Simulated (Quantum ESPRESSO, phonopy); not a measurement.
# CdF2: static energy against volume, fitted and tested on a withheld row

System: CdF2, 1 Cd and 2 F in the cell, space group Fm-3m. From the study “Grüneisen parameters and expansion of CdF2 (Fm-3m)”.

Method: DFT PBE, scalar-relativistic, plane waves, SSSP efficiency pseudopotentials (Quantum ESPRESSO 7.5). Settings shared by all rows: cutoff 60 Ry. The q-mesh is coarse, and the expansion can converge slowly with it.

The table, with one value held back:

| volume (Å³/atom) | static energy (meV/atom) |
| --- | --- |
| 13.341 | 4.32 |
| 13.547 | 1.16 |
| 13.753 | 0.00 |
| 13.96 | ? |
| 14.166 | 3.01 |

Q: What static energy should the row at volume = 13.96 Å³/atom hold? Fit a suitable law to the other rows.

**Law.** Energy against volume follows the Birch–Murnaghan form, which is a polynomial in the Eulerian strain: second order (which fixes B′ at 4), a parabola in t = (V/13.753)^(−2/3) − 1. In symbols, E = c0 + c1 t + c2 t², with static energy in meV/atom.

**Fit.** Least squares on 4 rows gives c0 = -0.007044, c1 = 23.9271 and c2 = 9136.73.

| volume (Å³/atom) | t | computed | fit | computed − fit |
| --- | --- | --- | --- | --- |
| 13.341 | 0.020484 | 4.32 | 4.317 | 0.003 |
| 13.547 | 0.010112 | 1.16 | 1.169 | -0.009 |
| 13.753 | 0 | 0.00 | -0.007 | 0.007 |
| 14.166 | -0.019532 | 3.01 | 3.011 | -0.001 |

The slope vanishes at t = -0.001309, so the minimum lies at V = 13.753 × (1 + t)^(−3/2) = 13.78 Å³/atom. There B = V d²E/dV² = (4/9)(1 + t)² (d²E/dt²) / V = 94.2 GPa.

**Prediction.** At volume = 13.96 Å³/atom, t = -0.00991, so the law predicts 0.653 meV/atom. The computed value is 0.67 meV/atom, 0.017 above the prediction. The row lies between fitted rows, so this is an interpolation.

Measured cost of this study's runs, whether or not they are used above (PBE, CdF2, cutoff 60 Ry), on shared hosts:

| program | run | atoms | k-mesh | supercell | hardware | runs | wall time |
| --- | --- | --- | --- | --- | --- | --- | --- |
| Quantum ESPRESSO's pw.x | SCF | 3 | 6×6×6 | – | 8 MPI ranks of Arm Neoverse V2 | 1 | 3.3 s |
| Quantum ESPRESSO's pw.x | cell relaxation | 3 | 8×8×8 | – | 8 MPI ranks of Arm Neoverse V2 | 1 | 25 s |
| Quantum ESPRESSO's pw.x | SCF | 3 | 8×8×8 | – | 8 MPI ranks of Arm Neoverse V2 | 6 | 5.3 to 7.2 s each |
| Quantum ESPRESSO's ph.x | phonons by linear response | 3 | 8×8×8 | – | 8 MPI ranks of Arm Neoverse V2 | 6 | 1.8 to 2.1 min each |
| Quantum ESPRESSO's pw.x | SCF | 24 in the unit cell | 3×3×3 | 2×2×2 | 4 MPI ranks of Arm Neoverse V2 | 7 | 3.4 to 5.6 min each |

Each time is that of one step. Some steps read the files of earlier runs, which need not all be listed here.

[Hosts, paths, dates, database ids (printed as entryN), source tags and the programs' standing remarks are cut or masked in the printed files.]

[A step with changed settings may run another functional than the one named; its input shows which.]
